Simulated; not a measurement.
**GaP (F-43m): the gap up the ladder of methods**

Wanted: a ladder of band gaps for GaP (F-43m), cheapest first.

Main program and level: unnamed code; density functionals, hybrids and G0W0, plane waves, PAW.

**What was measured.**

- Gap 2.25 ± 0.04 eV: optical gap from Tauc plot (fundamental, indirect); spectroscopic ellipsometry, Tauc-Lorentz fit and Tauc plot; 300 K; film (GaP layer on Si reference sample) on Si (“Assessment of GaPSb/Si tandem material association properties for photoelectrochemical cells”, 2020, arxiv:2002.02774).

In doubt: masses and optical values from hybrid runs of this build are listed as unsure (step 7), which bears on the screening that GW takes from such a start.

## 1. Starting point

The structure is cubic, space group F-43m (No. 216). The conventional cell has a = 5.451 Å, b = 5.451 Å, c = 5.451 Å, α = 90.00°, β = 90.00°, γ = 90.00°. Nearest to Ga lie 4 P at 2.36 Å. P has 4 Ga at 2.36 Å nearest. Farther neighbours are not listed.

The cell and positions come from the Crystallography Open Database and are kept as given unless a step says otherwise.

## 2. PBE on the 8×8×8 mesh

Levels along a band path, at the cheap level, show where the edges lie and whether the meshes to come will hold them.

This step: DFT, PBE, plane waves, PAW; PAW set soft_1.

Contents of input.yaml:

```yaml
crystal:
  lattice:
    - [0.0, 2.72525, 2.72525]
    - [2.72525, 0.0, 2.72525]
    - [2.72525, 2.72525, 0.0]
  atoms:
    - { symbol: Ga, position: [0.0, 0.0, 0.0] }
    - { symbol: P, position: [0.25, 0.25, 0.25] }
kpoints:
  mp_grid: { grid: [8, 8, 8] }
  band_path:
    path:
      - [[0.0, 0.0, 0.0], [-0.5, -0.5, 0.0], [-0.375, -0.375, 0.25]]
      - [[-0.375, 0.0, 0.375], [0.0, 0.0, 0.0], [0.0, 0.0, 0.5], [-0.5, -0.25, 0.25], [-0.5, -0.5, 0.0]]
    npoints: 10
hamiltonian:
  xc: pbe
  pseudopotentials: { kind: paw, paw: { folder: soft_1 } }
scf:
  occupations: { method: fermi_dirac, width: 0.02 }
  n_extra_bands: 4
output:
  eigenvalues: true
  write_density: true
  write_potential: true
  elf: true
  volumetric_format: npy
```

Command:

```
$ dft run input.yaml --threads 3 --pin off --max-ram 92160MiB --backend cuda --events-out ev --progress --plain --runs-dir out --devices 1 --max-vram 13GiB
```

Numbers of over 12 decimals in the logs are rounded to 6 here.

Output:

```text
scf.n_extra_bands = 4 over 9 filled bands (N_el = 18.0): the run solves 13 bands
GPUs: using 1 of 1 available (devices: 1).
Engine: dft, x86_64-unknown-linux-gnu
Pseudopotentials: kind: paw
Pseudopotential: Ga, paw, valence charge 13, recommended cutoff 420 eV (normal), soft_1/Ga.paw
Pseudopotential: P, paw, valence charge 5, recommended cutoff 420 eV (normal), soft_1/P.paw
Functional definition: PBE
  parameter kappa = 0.804
  parameter beta = 0.066725
  exchange = pbe_x(kappa = kappa, mu = beta*pi^2/3)
  correlation = pbe_c(beta = beta)
device memory: the entry about to start is reckoned to put 0.7 GiB on a device that reports 50.2 GiB free (of which the cap on the GPU budget leaves the run 13.0 GiB)
GPU FFT provider: cuFFT
GPU libraries: cuBLAS 13.8.2, cuFFT 12.4.0, cuSOLVER 12.3.4
Crystal: 2 atoms, lattice volume = 40.481 Å³
Basis set: ecut = 420 eV, 749 PW (Γ)
Bands: 13, of which v1, the nominal top of the filled ones, is band 9 counted from 1 (8 counted from 0)
Symmetry: 24 space group operations
Space group: F-43m (ITA 216), of the structure as read, at distance tolerance 3.4e-5 Å
k-points: 29 of 512 (time reversal used)
Non-local potential: Ga, projectors of the file, l = 0: 2, l = 1: 2, l = 2: 3, l = 3: 1
Non-local potential: P, projectors of the file, l = 0: 2, l = 1: 2, l = 2: 1
PAW form: soft (Blöchl's): semilocal exchange-correlation on the pseudo side does not see the compensation charge
PAW one-centre angular grid: Ga, 590 points (default); XC on 64 Gauss nodes
PAW one-centre angular grid: P, 110 points (default); XC on 64 Gauss nodes
Initial density: superposition of atomic densities (chi_scale 0.1, normalization cell, long waves kept (reshape's long-wave potential 0.00 eV rms))
Initial wavefunctions: pseudopotential atomic-orbital guess
GPU buffer pool allocated for 19683 grid points (all kernels)
GPU transforms: local potential and band sums: pruned to the plane-wave sphere, on 25×25×25
Functional: x = pbe(κ = 0.804, μ = 0.219515), c = pbe(β = 0.066725)
SCF iter   1: F=—  HF=-4539.700740 eV  |F-HF|=—  |Δ(HF+E_count)|=         —  Δρ=4.64e-2  dr2=7.00e-1  ethr=3.10e-3  ⟨swp⟩=6.7  Hψ=2653  notcnv=0
preconditioner: auto → none  [insulator: Δε(μ)=1.933 eV  Ē_g=15.339 eV  σ=0.020 eV  W_gap=1.00  n_scr=14 (ndim 8)  ℏωp=24.8 eV  f_vac=0.000  D(μ)=0.00/eV (n_scr^D=0)  ε∞_Penn≈3.6]
SCF iter   2: F=—  HF=-4539.559728 eV  |F-HF|=—  |Δ(HF+E_count)|=   1.41e-1  Δρ=2.16e-2  dr2=1.02e-1  ethr=3.10e-3  ⟨swp⟩=2.2  Hψ=767  notcnv=0
SCF iter   3: F=—  HF=-4539.556349 eV  |F-HF|=—  |Δ(HF+E_count)|=   3.38e-3  Δρ=5.64e-3  dr2=1.21e-2  ethr=5.67e-4  ⟨swp⟩=3.0  Hψ=755  notcnv=0
SCF iter   4: F=—  HF=-4539.553265 eV  |F-HF|=—  |Δ(HF+E_count)|=   3.08e-3  Δρ=2.20e-3  dr2=7.89e-4  ethr=6.73e-5  ⟨swp⟩=2.9  Hψ=796  notcnv=0
SCF iter   5: F=—  HF=-4539.552864 eV  |F-HF|=—  |Δ(HF+E_count)|=   4.01e-4  Δρ=4.56e-4  dr2=3.50e-5  ethr=4.38e-6  ⟨swp⟩=2.0  Hψ=748  notcnv=0
SCF iter   6: F=—  HF=-4539.552902 eV  |F-HF|=—  |Δ(HF+E_count)|=   3.74e-5  Δρ=3.79e-5  dr2=2.84e-7  ethr=1.95e-7  ⟨swp⟩=2.6  Hψ=589  notcnv=0
SCF iter   7: F=-4539.552902 eV  HF=-4539.552902 eV  |F-HF|=1.76e-8  |Δ(HF+E_count)|=   1.20e-7  Δρ=5.39e-6  dr2=9.88e-9  ethr=5.56e-10  ⟨swp⟩=4.9  Hψ=1646  notcnv=0
SCF 1 converged in 7 iterations: F = -4539.552902 eV  dr2 = 9.88e-9
[...]
device memory: the entry about to start is reckoned to put 0.8 GiB on a device that reports 54.2 GiB free (of which the cap on the GPU budget leaves the run 13.0 GiB)
NSCF: frozen V_eff on 62 k-points, pencils in batches of 32, up to order 60
SCF converged after 7 iterations
Free energy (F): -4539.552902 eV
Harris-Foulkes:  -4539.552902 eV  (|F-HF|=1.76e-8)
Internal energy: -4539.552902 eV  (E = F + TS)
E sigma→0 (E₀):  -4539.552902 eV
Fermi energy:    7.883344 eV
--- Per-component energies (eV) ---
  E_band       = -58.443389
  E_kinetic    = 180.861340
  E_local      = -1675.840471  (includes V_loc(G=0)·N_el)
  E_nonlocal   = -60.085904
  E_hartree    = 1014.787695
  E_xc         = -136.379682
  E_vxc        = -117.212462  (∫ρ·V_xc dr)
  E_paw        = -2550.250725  (= ΣΔE_a)
  E_vpaw       = -415.738672  (= ΣTr[D̂ρ^β])
  E_aug_tail   = -0.000212  (compensation charges beyond the density's cutoff)
  E_ewald      = -1312.644944
  E_smearing   = -0.000000  (= −TS)
  E_closure    = 0.000000  (closes the sum)
  Σ components = -4539.552902   (vs F -4539.552902, Δ=0.00e0)
--- Band table (eV; the first three rows and the last of 29) ---
  k-point 0: bands = [... 5 lower, -5.4190, 7.0725, 7.0725, 7.0725, 8.9020, 10.9587, 10.9587, 10.9587]
  k-point 1: bands = [... 5 lower, -5.2164, 5.4454, 6.8428, 6.8428, 9.5253, 11.3078, 11.3078, 11.5402]
  k-point 2: bands = [... 5 lower, -4.6425, 3.1988, 6.4100, 6.4100, 9.2310, 11.8134, 11.8134, 13.4203]
  k-point 28: bands = [... 5 lower, -2.3606, 0.5274, 3.4983, 3.6532, 11.7736, 11.9366, 13.1761, 13.2186]
```

Wall time 13 s (1 × NVIDIA H100 80GB HBM3 (shared by 6 runs) with 3 threads of AMD EPYC 7R13 (Zen 3), shared host); peak memory 0.89 GiB; 2.7 s of CPU time.

This step gave:

| Item | Value |
| --- | --- |
| filled bands | 9 |
| gap | 1.603 eV |
| valence top at | Γ |
| conduction bottom at | k = (-0.450, -0.450, 0.000) |
| least direct gap | 1.830 eV |

The gap is indirect, with the least direct gap 0.23 eV higher.

## 3. PBE+SOC on the 8×8×8 mesh

Spin-orbit coupling can split or shift the edges; a non-collinear run measures by how much.

This step: DFT, PBE with spin-orbit coupling, plane waves, PAW; PAW set soft_1.

Contents of input.yaml:

```yaml
crystal:
  lattice:
    - [0.0, 2.72525, 2.72525]
    - [2.72525, 0.0, 2.72525]
    - [2.72525, 2.72525, 0.0]
  atoms:
    - { symbol: Ga, position: [0.0, 0.0, 0.0] }
    - { symbol: P, position: [0.25, 0.25, 0.25] }
kpoints:
  mp_grid: { grid: [8, 8, 8] }
  band_path:
    path:
      - [0.0, 0.0, 0.0]
      - [-0.5, -0.5, 0.0]
      - [-0.375, -0.375, 0.25]
      - [-0.375, 0.0, 0.375]
      - [0.0, 0.0, 0.5]
      - [-0.5, -0.25, 0.25]
      - [-0.45, -0.45, 0.0]
    npoints: 1
hamiltonian:
  xc: pbe
  pseudopotentials: { kind: paw_fr, paw: { folder: soft_1 } }
scf:
  occupations: { method: fixed }
  n_extra_bands: 8
magnetization:
  noncollinear: true
  spin_orbit: true
output:
  eigenvalues: true
```

Output:

```text
[...]
GPUs: using 1 of 1 available (devices: 1).
[...]
non-collinear run that drives no moment, with spin-orbit: no starting moment large enough to seed its density (crystal.atoms[].spin), no starting occupations that ask for one, no magnetisation constraint and no magnetic field, so the semilocal B_xc is pinned to zero
[...]
GPU FFT provider: cuFFT
GPU libraries: cuBLAS 13.8.2, cuFFT 12.4.0, cuSOLVER 12.3.4
Crystal: 2 atoms, lattice volume = 40.481 Å³
Basis set: ecut = 420 eV, 749 PW (Γ)
Bands: 26, of which v1, the nominal top of the filled ones, is band 18 counted from 1 (17 counted from 0)
Symmetry: 24 space group operations + 24 with time reversal
[...]
k-points: 29 of 512 (time reversal used)
Projection manifold: j_resolved (fully-relativistic pseudo-atomic orbitals)
[...]
GPU buffer pool allocated for 19683 grid points (all kernels)
[...]
SCF 1 converged in 7 iterations: F = -4539.636463 eV  dr2 = 1.32e-8
[...]
NSCF: frozen V_eff on 7 k-points
SCF converged after 7 iterations
Magnetization: |M| = 0.0000 μB,  M = (+0.0000, +0.0000, +0.0000) μB
Absolute magnetization: 0.0000 μB (∫|m|)
  site 0: m = (+0.0000, +0.0000, +0.0000) μB, |m| = 0.0000 μB  (R = 0.97 Å)
  site 1: m = (+0.0000, +0.0000, +0.0000) μB, |m| = 0.0000 μB  (R = 0.97 Å)
Free energy (F): -4539.636463 eV
[...]
Internal energy: -4539.636463 eV  (E = F + TS)
E sigma→0 (E₀):  -4539.636463 eV
Fermi energy:    7.099807 eV
[...]
--- Band table (eV; the first three rows and the last of 29) ---
  k-point 0: bands = [... 14 lower, 7.0998, 7.0998, 7.0998, 7.0998, 8.9021, 8.9021, 10.8459, 10.8459, ... 4 higher]
  k-point 1: bands = [... 14 lower, 6.8125, 6.8125, 6.8701, 6.8737, 9.5243, 9.5243, 11.2431, 11.2431, ... 4 higher]
  k-point 2: bands = [... 14 lower, 6.3766, 6.3766, 6.4394, 6.4438, 9.2303, 9.2303, 11.7651, 11.7651, ... 4 higher]
  k-point 28: bands = [... 14 lower, 3.4874, 3.5057, 3.6284, 3.6780, 11.7710, 11.7747, 11.9230, 11.9508, ... 4 higher]
```

Wall time 7.4 s (1 × NVIDIA H100 80GB HBM3 (shared by 6 runs) with 3 threads); peak memory 0.92 GiB.

Numbers from this step:

```
gap                  : 1.575 eV
valence top at       : Γ
conduction bottom at : k = (-0.450, -0.450, 0.000)
least direct gap     : 1.802 eV
```

The gap stands −0.03 eV against PBE.

## 4. HSE06 on the 6×6×6 mesh

HSE06 mixes in a quarter of exact exchange at short range. Exchange couples all pairs of k points, which makes a full band path dear, so levels are read on the mesh and at chosen points.

This step: DFT, HSE06, plane waves, PAW; PAW set soft_1.

input.yaml, the sections that differ from step 3:

```yaml
kpoints:
  mp_grid: { grid: [6, 6, 6] }
  band_path:
    path:
      - [0.0, 0.0, 0.0]
      - [-0.5, -0.5, 0.0]
      - [-0.375, -0.375, 0.25]
      - [-0.375, 0.0, 0.375]
      - [0.0, 0.0, 0.5]
      - [-0.5, -0.25, 0.25]
      - [-0.45, -0.45, 0.0]
    npoints: 1
hamiltonian:
  xc: hse06
  pseudopotentials: { kind: paw, paw: { folder: soft_1 } }
scf:
  occupations: { method: fixed }
  n_extra_bands: 4
# crystal, output: as in step 3
# magnetization: removed
```

Output:

```text
[...]
GPUs: using 1 of 1 available (devices: 1).
[...]
davidson cushion auto → on  (no smearing: the cushion is to keep the highest requested band from converging to the state above it; pin scf.eigensolver.cushion to override)
[...]
GPU FFT provider: cuFFT
GPU libraries: cuBLAS 13.8.2, cuFFT 12.4.0, cuSOLVER 12.3.4
Crystal: 2 atoms, lattice volume = 40.481 Å³
Basis set: ecut = 420 eV, 749 PW (Γ)
[...]
E sigma→0 (E₀):  -4540.603206 eV
Fermi energy:    6.636595 eV
[...]
--- Band table (eV; the first three rows and the last of 16) ---
  k-point 0: bands = [... 5 lower, -7.1420, 6.6366, 6.6366, 6.6366, 9.4358, 11.4064, 11.4064, 11.4064]
  k-point 1: bands = [... 5 lower, -6.7604, 4.1260, 6.2433, 6.2433, 9.9687, 11.9935, 11.9935, 12.6190]
  k-point 2: bands = [... 5 lower, -5.7372, 0.9839, 5.6583, 5.6583, 9.3924, 12.3713, 12.3713, 15.3335]
  k-point 15: bands = [... 5 lower, -3.8668, -0.5121, 2.9622, 3.1108, 10.8625, 11.1826, 15.3125, 15.3229]
[key lines of the parts left out:]
Free energy (F): -4540.603206 eV
```

The job ended after 16 s (1 × NVIDIA H100 80GB HBM3 (shared by 6 runs) with 3 threads; peak memory 1.1 GiB; 20 s of CPU time).

Numbers from this step:

- gap: 2.262 eV
- valence top at: Γ
- conduction bottom at: k = (-0.450, -0.450, 0.000)
- least direct gap: 2.799 eV

The gap stands +0.66 eV against PBE.

## 5. HSE06+SOC on the 6×6×6 mesh

This step: DFT, HSE06 with spin-orbit coupling, plane waves, PAW; PAW set soft_1.

input.yaml, the sections that differ from step 4:

```yaml
hamiltonian:
  xc: hse06
  pseudopotentials: { kind: paw_fr, paw: { folder: soft_1 } }
scf:
  occupations: { method: fixed }
  n_extra_bands: 8
magnetization:
  noncollinear: true
  spin_orbit: true
output:
  eigenvalues: true
  write_density: true
  write_potential: true
  elf: true
  volumetric_format: npy
# crystal, kpoints: as in step 4
```

Output:

```text
[...]
GPUs: using 1 of 1 available (devices: 1).
[...]
GPU FFT provider: cuFFT
GPU libraries: cuBLAS 13.8.2, cuFFT 12.4.0, cuSOLVER 12.3.4
Crystal: 2 atoms, lattice volume = 40.481 Å³
Basis set: ecut = 420 eV, 749 PW (Γ)
Bands: 26, of which v1, the nominal top of the filled ones, is band 18 counted from 1 (17 counted from 0)
Symmetry: 24 space group operations + 24 with time reversal
[...]
--- Band table (eV; the first three rows and the last of 16) ---
  k-point 0: bands = [... 14 lower, 6.6681, 6.6681, 6.6681, 6.6681, 9.4356, 9.4356, 11.2933, 11.2933, ... 4 higher]
  k-point 1: bands = [... 14 lower, 6.2090, 6.2090, 6.2753, 6.2793, 9.9675, 9.9675, 11.9380, 11.9380, ... 4 higher]
  k-point 2: bands = [... 14 lower, 5.6206, 5.6206, 5.6934, 5.6968, 9.3920, 9.3920, 12.3330, 12.3330, ... 4 higher]
  k-point 15: bands = [... 14 lower, 2.9511, 2.9704, 3.0871, 3.1355, 10.8490, 10.8753, 11.1764, 11.1889, ... 4 higher]
[key lines of the parts left out:]
Magnetization: |M| = 0.0000 μB,  M = (+0.0000, +0.0000, +0.0000) μB
Free energy (F): -4539.960889 eV
Fermi energy:    6.668125 eV
```

The job ended after 35 s (1 × NVIDIA H100 80GB HBM3 (shared by 6 runs) with 3 threads; peak memory 1.6 GiB).

Numbers from this step:

- gap: 2.230 eV
- valence top at: Γ
- conduction bottom at: k = (-0.450, -0.450, 0.000)
- least direct gap: 2.768 eV

The gap stands −0.03 eV against HSE06.

## 6. G0W0@PBE, 8×8×8 mesh, 1089 empty bands, screening to 520 eV, hard PAW files

Now the one-shot GW correction: screening in the RPA, then the self-energy of the levels asked for. This step takes hard PAW files.

This step: G0W0 on PBE, plane waves, PAW.

Contents of input.yaml:

```yaml
crystal:
  lattice:
    - [0.0, 2.72525, 2.72525]
    - [2.72525, 0.0, 2.72525]
    - [2.72525, 2.72525, 0.0]
  atoms:
    - { symbol: Ga, position: [0.0, 0.0, 0.0] }
    - { symbol: P, position: [0.25, 0.25, 0.25] }
kpoints:
  mp_grid: { grid: [8, 8, 8] }
hamiltonian:
  xc: pbe
  pseudopotentials: { kind: paw, source: dft }
scf:
  occupations: { method: fixed }
gw:
  n_empty_bands: 1089
  ecut_chi: 520
  qp_bands: [v2, c2]
  qp_kpoints: band_edges
  screening: { model: contour_deformation }
```

Output:

```text
GPUs: using 1 of 1 available (devices: 1).
[...]
GPU FFT provider: cuFFT
GPU libraries: cuBLAS 13.8.2, cuFFT 12.4.0, cuSOLVER 12.3.4
Crystal: 2 atoms, lattice volume = 40.481 Å³
Basis set: ecut = 1020 eV, 2975 PW (Γ)
Bands: 17, of which v1, the nominal top of the filled ones, is band 13 counted from 1 (12 counted from 0)
Symmetry: 24 space group operations
[...]
k-points: 29 of 512 (time reversal used)
[...]
1    15     12.1046    -7.5989    -4.5866   -12.2534  0.7685    12.1726    12.1725  root
[...]
28    12      4.2939   -15.8316     2.4481   -12.5975  0.7236     3.4919     3.5080  root
    28    13      4.4488   -15.1063     2.2252   -12.1052  0.7310     3.6568     3.6729  root
    28    14     12.5700    -7.2911    -4.5740   -11.7846  0.7622    12.4896    12.4894  root
    28    15     12.7346    -8.8418    -5.3096   -14.3067  0.7380    12.8904    12.8899  root
[key lines of the parts left out:]
SCF converged after 7 iterations
Free energy (F): -9170.533660 eV
Fermi energy:    7.867803 eV
```

It took 12 min on 1 × NVIDIA H100 80GB HBM3 (shared by 6 runs) with 3 threads; peak memory 9.3 GiB.

Numbers from this step:

- bands summed: 1102
- RPA ε∞ on this mesh (eigenvalues): 10.54, 10.54, 10.54
- plane waves in the screening matrix: 1067
- G0W0 gap on the mesh: 2.244 eV
- k of the valence top: 0, 0, 0
- k of the conduction bottom: 0, -0.5, -0.5
- starting gap on the mesh: 1.644 eV
- least direct G0W0 gap on the computed points: 2.625 eV

The gap on the mesh goes from 1.64 eV to 2.24 eV, a correction of +0.60 eV. Between the two edge states, bare exchange in place of the xc potential would open the gap by 5.32 eV, and correlation takes back 4.73 eV. The start differs from the 1.60 eV found before because this mesh misses an edge (the files differ too).

## 7. G0W0@HSE06, 8×8×8 mesh, 363 empty bands, screening to 250 eV, hard PAW files

One-shot GW remembers its start. Another functional's orbitals and levels show by how much. Bands and cutoff are not those of the step before, so part of the change comes from them.

This step: G0W0 on HSE06, plane waves, PAW.

input.yaml: that of step 6 with these lines changed.

```diff
@@ -11,3 +11,3 @@
 hamiltonian:
-  xc: pbe
+  xc: hse06
   pseudopotentials: { kind: paw, source: dft }
@@ -16,4 +16,4 @@
 gw:
-  n_empty_bands: 1089
-  ecut_chi: 520
+  n_empty_bands: 363
+  ecut_chi: 250
   qp_bands: [v2, c2]
```

Output:

```text
GPUs: using 1 of 1 available (devices: 1).
[...]
GPU FFT provider: cuFFT
GPU libraries: cuBLAS 13.8.2, cuFFT 12.4.0, cuSOLVER 12.3.4
Crystal: 2 atoms, lattice volume = 40.481 Å³
Basis set: ecut = 1020 eV, 2975 PW (Γ)
Bands: 17, of which v1, the nominal top of the filled ones, is band 13 counted from 1 (12 counted from 0)
Symmetry: 24 space group operations
[...]
k-points: 29 of 512 (time reversal used)
[...]
1    14     10.8184    -9.5365    -4.1687   -13.5839  0.8006    10.6973    10.6971  root
     1    15     12.5783    -7.3677    -4.3535   -11.5991  0.7942    12.4563    12.4561  root
[...]
28    12      3.5314   -15.7599     2.2037   -13.2586  0.7558     3.2322     3.2338  root
    28    13      3.7369   -15.1619     2.0163   -12.8269  0.7623     3.4166     3.4183  root
    28    14     12.9345    -6.9681    -4.3167   -11.0666  0.7901    12.7169    12.7163  root
    28    15     13.4144    -8.5580    -4.9778   -13.4044  0.7692    13.2833    13.2830  root
[key lines of the parts left out:]
Free energy (F): -9171.610461 eV
Fermi energy:    7.431761 eV
```

It took 4.3 min on 1 × NVIDIA H100 80GB HBM3 (shared by 6 runs) with 3 threads; peak memory 9.6 GiB; 8.3 min of CPU time.

Numbers from this step:

* bands summed: 376
* RPA ε∞ on this mesh (eigenvalues): 7.773, 7.773, 7.773
* plane waves in the screening matrix: 339
* G0W0 gap on the mesh: 2.509 eV
* k of the valence top: 0, 0, 0
* k of the conduction bottom: 0, -0.5, -0.5
* starting gap on the mesh: 2.287 eV
* least direct G0W0 gap on the computed points: 3.054 eV

Against the run with 8×8×8 mesh, 1089 empty bands, screening to 520 eV, hard PAW files on PBE, the gap moves by +0.26 eV, while the start moved by +0.64 eV.

(Part 1 of 2 ends here.)

[Paths, hosts, dates, memory and timing lines, banners, echoed tables and standing remarks are left out of the program output.]

[Logs are printed without paths, hosts, clocks, repeated set-up lines and the standing remarks that a program may print on its own settings, such as how far it seeks lower states.]

[Runs of the session that timed out or met a known fault of the program may be left out.]

[Cells called generated may have been cut or substituted from an entry of the Crystallography Open Database or the Materials Project.]

[Hosts, paths, dates, database ids (printed as entryN), source tags and the programs' standing remarks are cut or masked in the printed files.]
